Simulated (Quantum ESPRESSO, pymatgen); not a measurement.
## CaF2 (fluorite): a ladder of relaxations against experiment

A determination of CaF2 (fluorite) (doi:10.1107/S1600576714003379, 2014; from the Crystallography Open Database) has the symmetry Fm-3m by its coordinates and, in the standard setting, a = 5.4632 Å, at 298 K. The entry comes from a compilation or from a paper whose title names another subject. Of 3 other database entries left by a screen for date, conditions and known doubts (one for each paper, copies merged, outliers from papers on other subjects dropped), 3 agree within 0.3 % on the edges; their volumes differ by -0.1 to 0.0 %. The calculations give a static lattice, without the thermal and zero-point expansion that the measured cell holds, so a cell somewhat smaller than measured can be the better one. The base settings aren't converged: a higher cutoff moves the PBE volume by +0.6 %. How near does each level of theory come, and at what cost?

Method: plane-wave DFT, scalar-relativistic, without spin-orbit coupling; levels PBE, PBEsol, LDA, vdW-DF-cx, rev-vdW-DF2 and PBE-D3(BJ), program as each step says, in Quantum ESPRESSO 7.5.

### Step 1. The structure

The structure is cubic, space group Fm-3m (No. 225). Conventional cell: a = 5.463 Å, b = 5.463 Å, c = 5.463 Å, α = 90.00°, β = 90.00°, γ = 90.00°. Ca has 8 F at 2.37 Å nearest. F has 4 Ca at 2.37 Å nearest. Farther neighbours and most contacts between anions are not listed.

### Step 2. PBE, the base run (Quantum ESPRESSO, GBRV 1.5 ultrasoft)

PBE is the base level; it sets the cell against which the other runs are read. The cutoff is 544 eV.

Input file pw.in:

```
&control
  calculation = 'vc-relax'
  pseudo_dir = './'
  outdir = './tmp'
  disk_io = 'none'
  tstress = .true.
  tprnfor = .true.
  forc_conv_thr = 3.89e-04
  etot_conv_thr = 1.0e-4
  nstep = 60
/
&system
  ibrav = 0
  nat = 3
  ntyp = 2
  ecutwfc = 40
  ecutrho = 240
  occupations = 'smearing'
  smearing = 'fd'
  degauss = 0.00367
/
&electrons
  conv_thr = 1.5e-08
  mixing_beta = 0.4
  electron_maxstep = 120
/
&ions
/
&cell
  press_conv_thr = 0.15
/
ATOMIC_SPECIES
  Ca 40.078 ca_pbe_v1.uspp.F.UPF
  F 18.998 f_pbe_v1.4.uspp.F.UPF
CELL_PARAMETERS angstrom
  0.00000000 2.73160450 2.73160450
  2.73160450 0.00000000 2.73160450
  2.73160450 2.73160450 0.00000000
ATOMIC_POSITIONS crystal
  Ca 0.00000000 0.00000000 0.00000000
  F 0.25000000 0.25000000 0.25000000
  F 0.75000000 0.75000000 0.75000000
K_POINTS automatic
  8 8 8 0 0 0
```

On the command line:

```console
$ OMP_NUM_THREADS=1 mpirun -n 4 pw.x -nk 4 -in pw.in > pw.x.log
```

Output:

```text
Program PWSCF v.7.5 starts

     This program is part of the open-source Quantum ESPRESSO suite
     for quantum simulation of materials; please cite
         "P. Giannozzi et al., J. Phys.:Condens. Matter 21 395502 (2009);
         "P. Giannozzi et al., J. Phys.:Condens. Matter 29 465901 (2017);
         "P. Giannozzi et al., J. Chem. Phys. 152 154105 (2020);
          URL
     in publications or presentations arising from this work. More details at

     Parallel version (MPI & OpenMP), running on       4 processor cores
     Number of MPI processes:                 4
     Threads/MPI process:                     1

     MPI processes distributed on     1 nodes
     188194 MiB available memory on the printing compute node when the environment starts

     Current dimensions of program PWSCF are:
     Max number of different atomic species (ntypx) = 10
     Max number of k-points (npk) =  40000
     Max angular momentum in pseudopotentials (lmaxx) =  4
     Message from routine setup:
     using ibrav=0 with symmetry is DISCOURAGED, use correct ibrav instead

     K-points division:     npool     =       4
     Subspace diagonalization in iterative solution of the eigenvalue problem:
     a serial algorithm will be used

     G-vector sticks info
     --------------------
     sticks:   dense  smooth     PW     G-vecs:    dense   smooth      PW
     Sum         871     583    187                17153     9377    1687

     Using Slab Decomposition

     bravais-lattice index     =            0
     lattice parameter (alat)  =       7.3001  a.u.
     unit-cell volume          =     275.0933 (a.u.)^3
     number of atoms/cell      =            3
     number of atomic types    =            2
     number of electrons       =        24.00
     number of Kohn-Sham states=           16
     kinetic-energy cutoff     =      40.0000  Ry
     charge density cutoff     =     240.0000  Ry
     scf convergence threshold =      1.5E-08
     mixing beta               =       0.4000
     number of iterations used =            8  plain     mixing
     energy convergence thresh.=      1.0E-04
     force convergence thresh. =      3.9E-04
     press convergence thresh. =      1.5E-01
     Exchange-correlation=  SLA  PW   PBX  PBC
                           (   1   4   3   4   0   0   0)
     nstep                     =           60

     celldm(1)=   7.300148  celldm(2)=   0.000000  celldm(3)=   0.000000
     celldm(4)=   0.000000  celldm(5)=   0.000000  celldm(6)=   0.000000

     crystal axes: (cart. coord. in units of alat)
               a(1) = (   0.000000   0.707107   0.707107 )
               a(2) = (   0.707107   0.000000   0.707107 )
               a(3) = (   0.707107   0.707107   0.000000 )

     reciprocal axes: (cart. coord. in units 2 pi/alat)
               b(1) = ( -0.707107  0.707107  0.707107 )
               b(2) = (  0.707107 -0.707107  0.707107 )
               b(3) = (  0.707107  0.707107 -0.707107 )

     PseudoPot. # 1 for Ca read from file:
     ./ca_pbe_v1.uspp.F.UPF
     Pseudo is Ultrasoft + core correction, Zval = 10.0
     Generated by new atomic code, or converted to UPF format
     Using radial grid of  845 points,  6 beta functions with:
                l(1) =   0
                l(2) =   0
                l(3) =   1
                l(4) =   1
                l(5) =   2
                l(6) =   2
     Q(r) pseudized with  8 coefficients,  rinner =    1.500   1.500   1.500
                                                       1.500   1.500

     PseudoPot. # 2 for F  read from file:
     ./f_pbe_v1.4.uspp.F.UPF
     Pseudo is Ultrasoft, Zval =  7.0
     Generated by new atomic code, or converted to UPF format
     Using radial grid of  799 points,  4 beta functions with:
                l(1) =   0
                l(2) =   0
                l(3) =   1
                l(4) =   1
     Q(r) pseudized with  8 coefficients,  rinner =    0.950   0.950   0.950

     atomic species   valence    mass     pseudopotential
     Ca               10.00    40.07800     Ca( 1.00)
     F                 7.00    18.99800     F ( 1.00)

     48 Sym. Ops., with inversion, found

   Cartesian axes

     site n.     atom                  positions (alat units)
         1        Ca     tau(   1) = (   0.0000000   0.0000000   0.0000000  )
         2        F      tau(   2) = (   0.3535534   0.3535534   0.3535534  )
         3        F      tau(   3) = (   1.0606602   1.0606602   1.0606602  )

     number of k points=    29  Fermi-Dirac smearing, width (Ry)=  0.0037
     [... k-point list left out ...]

     Dense  grid:    17153 G-vectors     FFT dimensions: (  36,  36,  36)

     Smooth grid:     9377 G-vectors     FFT dimensions: (  30,  30,  30)

     Estimated max dynamical RAM per process >      32.22 MB

     Estimated total dynamical RAM >     116.31 MB

     Initial potential from superposition of free atoms

     starting charge      23.9945, renormalised to      24.0000
     Starting wfcs are   18 randomized atomic wfcs

     total cpu time spent up to now is        1.0 secs

     per-process dynamical memory:    23.3 Mb

     Self-consistent Calculation

     iteration #  1     ecut=    40.00 Ry     beta= 0.40
     Davidson diagonalization with overlap
[...]
number of electrons       =        24.00
     number of Kohn-Sham states=           16
     kinetic-energy cutoff     =      40.0000  Ry
     charge density cutoff     =     240.0000  Ry
     scf convergence threshold =      1.5E-10
     mixing beta               =       0.4000
     number of iterations used =            8  plain     mixing
     press convergence thresh. =      1.5E-01
     Exchange-correlation=  SLA  PW   PBX  PBC
                           (   1   4   3   4   0   0   0)

     celldm(1)=   7.300148  celldm(2)=   0.000000  celldm(3)=   0.000000
     celldm(4)=   0.000000  celldm(5)=   0.000000  celldm(6)=   0.000000

     crystal axes: (cart. coord. in units of alat)
               a(1) = (  -0.000000   0.711670   0.711670 )
               a(2) = (   0.711670  -0.000000   0.711670 )
               a(3) = (   0.711670   0.711670  -0.000000 )

     reciprocal axes: (cart. coord. in units 2 pi/alat)
               b(1) = ( -0.702573  0.702573  0.702573 )
               b(2) = (  0.702573 -0.702573  0.702573 )
               b(3) = (  0.702573  0.702573 -0.702573 )

     PseudoPot. # 1 for Ca read from file:
     ./ca_pbe_v1.uspp.F.UPF
     Pseudo is Ultrasoft + core correction, Zval = 10.0
     Generated by new atomic code, or converted to UPF format
     Using radial grid of  845 points,  6 beta functions with:
[...]
l(6) =   2
     Q(r) pseudized with  8 coefficients,  rinner =    1.500   1.500   1.500
                                                       1.500   1.500

     PseudoPot. # 2 for F  read from file:
     ./f_pbe_v1.4.uspp.F.UPF
     Pseudo is Ultrasoft, Zval =  7.0
     Generated by new atomic code, or converted to UPF format
     Using radial grid of  799 points,  4 beta functions with:
                l(1) =   0
                l(2) =   0
                l(3) =   1
                l(4) =   1
     Q(r) pseudized with  8 coefficients,  rinner =    0.950   0.950   0.950

     atomic species   valence    mass     pseudopotential
     Ca               10.00    40.07800     Ca( 1.00)
     F                 7.00    18.99800     F ( 1.00)

     48 Sym. Ops., with inversion, found

   Cartesian axes

     site n.     atom                  positions (alat units)
         1        Ca     tau(   1) = (   0.0000000  -0.0000000  -0.0000000  )
         2        F      tau(   2) = (   0.3558349   0.3558349   0.3558349  )
         3        F      tau(   3) = (   1.0675046   1.0675046   1.0675046  )

     number of k points=    29  Fermi-Dirac smearing, width (Ry)=  0.0037
     [... k-point list left out ...]

     Dense  grid:    17573 G-vectors     FFT dimensions: (  40,  40,  40)

     Smooth grid:     9577 G-vectors     FFT dimensions: (  30,  30,  30)

     Estimated max dynamical RAM per process >      34.24 MB

     Estimated total dynamical RAM >     124.10 MB

     Initial potential from superposition of free atoms

     starting charge      23.9945, renormalised to      24.0000
     Starting wfcs are   18 randomized atomic wfcs

[...]
per-process dynamical memory:    37.3 Mb

     Self-consistent Calculation

[...]
total energy              =    -172.70929507 Ry
[...]
iteration #  7     ecut=    40.00 Ry     beta= 0.40
     Davidson diagonalization with overlap
     ethr =  2.96E-07,  avg # of iterations =  2.0

     total cpu time spent up to now is        9.4 secs

     total energy              =    -172.70930506 Ry
     estimated scf accuracy    <       0.00000110 Ry

     iteration #  8     ecut=    40.00 Ry     beta= 0.40
     Davidson diagonalization with overlap
     ethr =  4.59E-09,  avg # of iterations =  3.7

     total cpu time spent up to now is        9.6 secs

     total energy              =    -172.70930543 Ry
     estimated scf accuracy    <          1.3E-09 Ry

     iteration #  9     ecut=    40.00 Ry     beta= 0.40
     Davidson diagonalization with overlap
     ethr =  5.54E-12,  avg # of iterations =  5.0

     total cpu time spent up to now is        9.9 secs

     total energy              =    -172.70930541 Ry
     estimated scf accuracy    <       0.00000013 Ry

     iteration # 10     ecut=    40.00 Ry     beta= 0.40
     Davidson diagonalization with overlap
     ethr =  5.54E-12,  avg # of iterations =  5.0

     total cpu time spent up to now is       10.2 secs

     total energy              =    -172.70930542 Ry
     estimated scf accuracy    <          6.7E-09 Ry

     iteration # 11     ecut=    40.00 Ry     beta= 0.40
     Davidson diagonalization with overlap
     ethr =  5.54E-12,  avg # of iterations =  3.0

     total cpu time spent up to now is       10.4 secs

     End of self-consistent calculation
     [... eigenvalues left out ...]
     the Fermi energy is     8.7178 ev

!    total energy              =    -172.70930543 Ry
     estimated scf accuracy    <          6.9E-12 Ry
     smearing contrib. (-TS)   =      -0.00000000 Ry
     internal energy E=F+TS    =    -172.70930543 Ry

     The total energy is F=E-TS. E is the sum of the following terms:
     one-electron contribution =     -69.52345694 Ry
     hartree contribution      =      46.91549238 Ry
     xc contribution           =     -30.84548870 Ry
     ewald contribution        =    -119.25585217 Ry

     convergence has been achieved in  11 iterations

     Forces acting on atoms (cartesian axes, Ry/au):

     atom    1 type  1   force =    -0.00000000   -0.00000000    0.00000000
     atom    2 type  2   force =     0.00000000   -0.00000000   -0.00000000
     atom    3 type  2   force =    -0.00000000    0.00000000    0.00000000

     Total force =     0.000000     Total SCF correction =     0.000000

     Computing stress (Cartesian axis) and pressure

          total   stress  (Ry/bohr**3)                   (kbar)     P=        1.06
   0.00000719   0.00000000  -0.00000000            1.06        0.00       -0.00
   0.00000000   0.00000719  -0.00000000            0.00        1.06       -0.00
   0.00000000  -0.00000000   0.00000719            0.00       -0.00        1.06

     Message from routine punch:
     Nothing written, as per user request (disk_io='none')

     [... timings left out ...]
=------------------------------------------------------------------------------=
   JOB DONE.
=------------------------------------------------------------------------------=
```

It took 12 s on 4 MPI ranks of Intel Xeon Platinum 8488C (Sapphire Rapids), shared host; peak memory 0.32 GiB.

The steps of the relaxation:

| step | energy less that of the first step (eV) | largest force (eV/Å) | volume (Å³) |
| --- | --- | --- | --- |
| 1 | 0.0000 | 0.0000 | 40.76 |
| 2 | -0.0029 | 0.0000 | 41.12 |
| 3 | -0.0042 | 0.0000 | 41.52 |
| 4 | -0.0042 | 0.0000 | 41.56 |
| 5 | -0.0064 | 0.0000 | 41.56 |

| conventional cell, symmetrised | before | after | change |
| --- | --- | --- | --- |
| a (Å) | 5.463 | 5.498 | +0.6 % |
| b (Å) | 5.463 | 5.498 | +0.6 % |
| c (Å) | 5.463 | 5.498 | +0.6 % |
| volume (Å³/atom) | 13.59 | 13.85 | +1.9 % |

Final coordinates:

```
CELL_PARAMETERS angstrom
0.00000 2.74923 2.74923
2.74923 0.00000 2.74923
2.74923 2.74923 0.00000
ATOMIC_POSITIONS crystal
Ca 0.00000 0.00000 0.00000
F 0.25000 0.25000 0.25000
F 0.75000 0.75000 0.75000
```

Quantum ESPRESSO ends a cell relaxation with one calculation on a basis chosen anew, whose energy isn't comparable with those of the walk. The program keeps the symmetry of the start, so no distortion to lower symmetry was tested.

Conventional cell: a = 5.4985 Å (+0.65 %); volume 13.853 Å³ an atom.

PBE: volume error +1.9 %.

### Step 3. PBEsol

PBEsol weakens the gradient correction of PBE to suit densely packed solids, so it should fall between LDA and PBE.

pw.in, as its differences from that of step 2:

```diff
@@ -32,4 +32,4 @@
 ATOMIC_SPECIES
-  Ca 40.078 ca_pbe_v1.uspp.F.UPF
-  F 18.998 f_pbe_v1.4.uspp.F.UPF
+  Ca 40.078 ca_pbesol_v1.uspp.F.UPF
+  F 18.998 f_pbesol_v1.4.uspp.F.UPF
 CELL_PARAMETERS angstrom
```

Output:

```text
[banner, memory and clock lines left out]
Program PWSCF v.7.5 starts

          URL

     Message from routine setup:
     using ibrav=0 with symmetry is DISCOURAGED, use correct ibrav instead

     G-vector sticks info

     bravais-lattice index     =            0
     lattice parameter (alat)  =       7.3001  a.u.
     unit-cell volume          =     275.0933 (a.u.)^3
     number of atoms/cell      =            3
[...]
Total force =     0.000000     Total SCF correction =     0.000000

     Computing stress (Cartesian axis) and pressure

          total   stress  (Ry/bohr**3)                   (kbar)     P=       -1.16
[...]
0.00000000  -0.00000786   0.00000000            0.00       -1.16        0.00
   0.00000000   0.00000000  -0.00000786            0.00        0.00       -1.16

     Message from routine punch:
     Nothing written, as per user request (disk_io='none')

     [... timings left out ...]
[key lines of the parts left out:]
!    total energy              =    -172.42682490 Ry
the Fermi energy is     9.4326 ev
convergence has been achieved in  11 iterations
```

It took 10 s on 4 MPI ranks; peak memory 0.31 GiB; 38 s of CPU time.

Conventional cell: a = 5.4139 Å (-0.90 %); volume 13.224 Å³ an atom.

PBEsol: volume error -2.7 %, against +1.9 % for PBE; the edges move by 1.54 % at most.

### Step 4. LDA

The local density approximation comes next; it usually gives cells that are too small.

pw.in, as its differences from that of step 3:

```diff
@@ -32,4 +32,4 @@
 ATOMIC_SPECIES
-  Ca 40.078 ca_pbesol_v1.uspp.F.UPF
-  F 18.998 f_pbesol_v1.4.uspp.F.UPF
+  Ca 40.078 ca_lda_v1.uspp.F.UPF
+  F 18.998 f_lda_v1.4.uspp.F.UPF
 CELL_PARAMETERS angstrom
```

Output:

```text
[banner, memory and clock lines left out]
Program PWSCF v.7.5 starts

          URL

     Message from routine setup:
     using ibrav=0 with symmetry is DISCOURAGED, use correct ibrav instead

     G-vector sticks info

     bravais-lattice index     =            0
     lattice parameter (alat)  =       7.3001  a.u.
     unit-cell volume          =     275.0933 (a.u.)^3
     number of atoms/cell      =            3
[...]
Total force =     0.000000     Total SCF correction =     0.000000

     Computing stress (Cartesian axis) and pressure

          total   stress  (Ry/bohr**3)                   (kbar)     P=       -2.78
[...]
-0.00000000  -0.00001888  -0.00000000           -0.00       -2.78       -0.00
  -0.00000000  -0.00000000  -0.00001888           -0.00       -0.00       -2.78

     Message from routine punch:
     Nothing written, as per user request (disk_io='none')

     [... timings left out ...]
[key lines of the parts left out:]
!    total energy              =    -172.59388813 Ry
the Fermi energy is    10.0365 ev
convergence has been achieved in  11 iterations
```

It took 12 s on 4 MPI ranks; peak memory 0.31 GiB.

Conventional cell: a = 5.3240 Å (-2.55 %); volume 12.575 Å³ an atom.

LDA: volume error -7.5 %, against +1.9 % for PBE; the edges move by 3.17 % at most.

### Step 5. vdW-DF-cx

vdW-DF-cx is a nonlocal functional that holds dispersion in the density itself; it runs on the PBE potentials.

pw.in, as its differences from that of step 4:

```diff
@@ -20,2 +20,3 @@
   degauss = 0.00367
+  input_dft = 'vdw-df-cx'
 /
@@ -32,4 +33,4 @@
 ATOMIC_SPECIES
-  Ca 40.078 ca_lda_v1.uspp.F.UPF
-  F 18.998 f_lda_v1.4.uspp.F.UPF
+  Ca 40.078 ca_pbe_v1.uspp.F.UPF
+  F 18.998 f_pbe_v1.4.uspp.F.UPF
 CELL_PARAMETERS angstrom
```

Output:

```text
[banner, memory and clock lines left out]
Program PWSCF v.7.5 starts

          URL

     IMPORTANT: XC functional enforced from input :
     Exchange-correlation= VDW-DF-CX
                           (   1   4  27   0   1   0   0)
     Any further DFT definition will be discarded
     Please, verify this is what you really want

     Message from routine setup:
     using ibrav=0 with symmetry is DISCOURAGED, use correct ibrav instead

[...]
Message from routine punch:
     Nothing written, as per user request (disk_io='none')

     [... timings left out ...]
Note: The following floating-point exceptions are signalling: IEEE_UNDERFLOW_FLAG IEEE_DENORMAL
Note: The following floating-point exceptions are signalling: IEEE_UNDERFLOW_FLAG IEEE_DENORMAL
Note: The following floating-point exceptions are signalling: IEEE_UNDERFLOW_FLAG IEEE_DENORMAL
Note: The following floating-point exceptions are signalling: IEEE_UNDERFLOW_FLAG IEEE_DENORMAL
[key lines of the parts left out:]
!    total energy              =    -172.59910301 Ry
the Fermi energy is     9.2269 ev
convergence has been achieved in  10 iterations
```

Elapsed: 33 s, on 4 MPI ranks; peak memory 0.41 GiB.

Conventional cell: a = 5.4416 Å (-0.39 %); volume 13.428 Å³ an atom.

vdW-DF-cx: volume error -1.2 %, against +1.9 % for PBE; the edges move by 1.03 % at most.

(Part 1 of 2 ends here.)

[Logs are printed without paths, hosts, clocks, repeated set-up lines and the standing remarks that a program may print on its own settings, such as how far it seeks lower states.]

[Hosts, paths, dates, database ids (printed as entryN), source tags and the programs' standing remarks are cut or masked in the printed files.]

[Quantum ESPRESSO's closing line is left out.]
